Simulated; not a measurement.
## Preparing ZnS (F-43m) as a host crystal

Aim: the runs on the perfect crystal ZnS (F-43m) that a defect calculation needs first.

Calculated with an electronic-structure code; plane-wave PAW DFT, r2SCAN; relaxation of the host's cell and atoms; PAW set soft_1, in the first sound run; inputs show where later runs differ.

Most raw output is cut from this account.

## Step 1: Starting point

It takes space group F-43m (No. 216, cubic). The conventional cell has a = 5.387 Å, b = 5.387 Å, c = 5.387 Å, α = 90.00°, β = 90.00°, γ = 90.00°. Nearest to Zn lie 4 S at 2.33 Å. Nearest to S lie 4 Zn at 2.33 Å. Farther neighbours and most contacts between anions are not listed.

## Step 2: Host cell relaxation

Cell and atoms are relaxed together, until forces and stress fall under their thresholds.

cell/input.yaml reads:

```yaml
crystal:
  lattice:
    - [0.0, 2.6936829, 2.6936829]
    - [2.6936829, 0.0, 2.6936829]
    - [2.6936829, 2.6936829, 0.0]
  atoms:
    - { symbol: Zn, position: [0.0, 0.0, 0.0] }
    - { symbol: S, position: [0.75, 0.75, 0.75] }
basis:
  ecutwfc: 500
  xc_grid: 2
hamiltonian:
  xc: r2scan
  pseudopotentials: { kind: paw, paw: { folder: soft_1 } }
kpoints:
  mp_grid: { grid: [9, 9, 9] }
scf:
  occupations: { method: fixed }
  max_iter: 100
relax:
  f_tol: 0.005
  max_steps: 60
  cell: {}
output:
  forces: true
  stress: true
checkpoint:
  write: "../cell.run"
  compress: false
  write_wavefunctions: false
  write_every: 100000
```

Command:

```
dft run input.yaml --threads 32 --pin off --max-ram 84787MiB --backend cuda --events-out ev --progress --plain --runs-dir out --max-vram 78GiB
```

The job ended after 2.3 s (1 × NVIDIA GB200 with 32 threads of Arm Neoverse V2, shared host; peak memory 1.1 GiB; 7 s of CPU time).

Little changed from the start: no atom moved by 0.005 Å and no cell edge by 0.1 %.

This step gave:

| Quantity | Value |
| --- | --- |
| pressure | 0.001168 GPa |

## Step 3: Dielectric tensors of the host

The response to a uniform electric field gives the electronic dielectric tensor.

This step: plane-wave PAW DFPT, PBEsol; dielectric tensors, Born charges and zone-centre modes of the host; PAW set soft_1.

eps/input.yaml reads:

```yaml
crystal:
  lattice:
    - [0.0, 2.6951612582, 2.6951612582]
    - [2.6951612582, 0.0, 2.6951612582]
    - [2.6951612582, 2.6951612582, 0.0]
  atoms:
    - { symbol: Zn, position: [0.0, 0.0, 0.0] }
    - { symbol: S, position: [0.75, 0.75, 0.75] }
basis:
  ecutwfc: 420
hamiltonian:
  xc: pbesol
  pseudopotentials: { kind: paw, paw: { folder: soft_1 }, xc_functional: pbe }
kpoints:
  mp_grid: { grid: [8, 8, 8] }
scf:
  occupations: { method: fixed }
  max_iter: 100
phonons:
  method: dfpt
  dielectric: true
  rigid_motions: translations
```

Elapsed: 5.2 s, on 1 × NVIDIA GB200 with 32 threads; peak memory 1.4 GiB; 47 s of CPU time.

Electronic dielectric tensor:

```
6.09 0.00 0.00
0.00 6.09 0.00
0.00 0.00 6.09
```

Static dielectric tensor:

```
9.21 0.00 0.00
0.00 9.21 0.00
0.00 0.00 9.21
```

The electronic dielectric tensor is isotropic, 6.09. The static dielectric tensor is isotropic, 9.21.

## Step 4: Host on a dense mesh

This step: plane-wave PAW DFT, r2SCAN; single point of the defect-free host, a test of the k-point sampling; PAW set soft_1.

dense/input.yaml reads:

```yaml
crystal:
  lattice:
    - [0.0, 2.6951612582, 2.6951612582]
    - [2.6951612582, 0.0, 2.6951612582]
    - [2.6951612582, 2.6951612582, 0.0]
  atoms:
    - { symbol: Zn, position: [0.0, 0.0, 0.0] }
    - { symbol: S, position: [0.75, 0.75, 0.75] }
basis:
  ecutwfc: 500
  xc_grid: 2
hamiltonian:
  xc: r2scan
  pseudopotentials: { kind: paw, paw: { folder: soft_1 } }
kpoints:
  mp_grid: { grid: [9, 9, 9] }
scf:
  occupations: { method: fermi_dirac, width: 0.01 }
  max_iter: 100
  lower_state_search: "off"
checkpoint:
  write: "../dense.run"
  compress: false
  write_wavefunctions: false
  write_every: 100000
```

It took 0.81 s on 1 × NVIDIA GB200 with 32 threads; peak memory 1 GiB; 1.9 s of CPU time.

## Step 5: Defect free supercell at the zone centre

The supercell is run at the zone centre, to see how far that sampling misses the dense mesh.

System of this step: ZnS (F-43m). The cell holds 54 atoms: 27 Zn and 27 S. Its edges and angles: a = 11.435 Å, b = 11.435 Å, c = 11.435 Å, α = 60.0°, β = 60.0°, γ = 60.0°.

pristine.sampling_gamma/input.yaml reads:

```yaml
crystal:
  lattice:
    - [0.0, 8.0854837747, 8.0854837747]
    - [8.0854837747, 0.0, 8.0854837747]
    - [8.0854837747, 8.0854837747, 0.0]
  atoms:
    - { symbol: Zn, position: [0.0, 0.0, 0.0] }
    - { symbol: S, position: [0.25, 0.25, 0.25] }
    - { symbol: Zn, position: [0.0, 0.0, 0.3333333333] }
    - { symbol: S, position: [0.25, 0.25, 0.5833333333] }
    - { symbol: Zn, position: [0.0, 0.0, 0.6666666667] }
    - { symbol: S, position: [0.25, 0.25, 0.9166666667] }
    - { symbol: Zn, position: [0.0, 0.3333333333, 0.0] }
    - { symbol: S, position: [0.25, 0.5833333333, 0.25] }
[... 42 atom lines left out ...]
    - { symbol: Zn, position: [0.6666666667, 0.6666666667, 0.3333333333] }
    - { symbol: S, position: [0.9166666667, 0.9166666667, 0.5833333333] }
    - { symbol: Zn, position: [0.6666666667, 0.6666666667, 0.6666666667] }
    - { symbol: S, position: [0.9166666667, 0.9166666667, 0.9166666667] }
basis:
  ecutwfc: 500
  xc_grid: 2
hamiltonian:
  xc: r2scan
  pseudopotentials: { kind: paw, paw: { folder: soft_1 } }
kpoints:
  mp_grid: { grid: [1, 1, 1] }
scf:
  occupations: { method: fermi_dirac, width: 0.01 }
  max_iter: 100
  lower_state_search: "off"
checkpoint:
  write: "../pristine.sampling_gamma.run"
  compress: false
  write_wavefunctions: false
  write_every: 100000
```

Elapsed: 1.2 s, on 1 × NVIDIA GB200 with 32 threads; peak memory 1.2 GiB.

## Step 6: Defect free supercell at the quarter point

The supercell is run at one point off the zone centre, to see how far that sampling misses the dense mesh.

pristine.sampling_quarter/input.yaml, as its differences from pristine.sampling_gamma/input.yaml of step 5:

```diff
@@ -67,3 +67,3 @@
 kpoints:
-  mp_grid: { grid: [1, 1, 1] }
+  mp_grid: { grid: [1, 1, 1], shift: [0.25, 0.25, 0.25] }
 scf:
@@ -73,3 +73,3 @@
 checkpoint:
-  write: "../pristine.sampling_gamma.run"
+  write: "../pristine.sampling_quarter.run"
   compress: false
```

Run time: 1.7 s. Hardware: 1 × NVIDIA GB200 with 32 threads; peak memory 1.5 GiB.

## Step 7: Results

| Property | Result |
| --- | --- |
| primitive cell vectors, lengths | 3.812, 3.812, 3.812 Å |
| electronic dielectric constant | 6.09 |
| static dielectric constant | 9.21 |
| gap on the k-mesh of the response run (PBEsol) | 2.00 eV |
| energy an atom at the zone centre alone less that on the dense mesh | 0.103 eV |
| energy an atom at one point at (¼, ¼, ¼) less that on the dense mesh | 0.049 eV |

In words: The k-mesh can miss the band edges, so this gap is an upper bound at this level. All at zero temperature.

[Logs are printed without paths, hosts, clocks, repeated set-up lines and the standing remarks that a program may print on its own settings, such as how far it seeks lower states.]

[Hosts, paths, dates, database ids (printed as entryN), source tags and the programs' standing remarks are cut or masked in the printed files.]

[Runs of the host that timed out are not shown.]

[For some hosts the program warned that the k-mesh of the response run may be too coarse for force constants and the static dielectric constant; such warnings are not always shown.]

[The program warned that the k-mesh of a response run behind this text may be too coarse: force constants, and the static dielectric constant and all else formed from them, are not shown converged.]
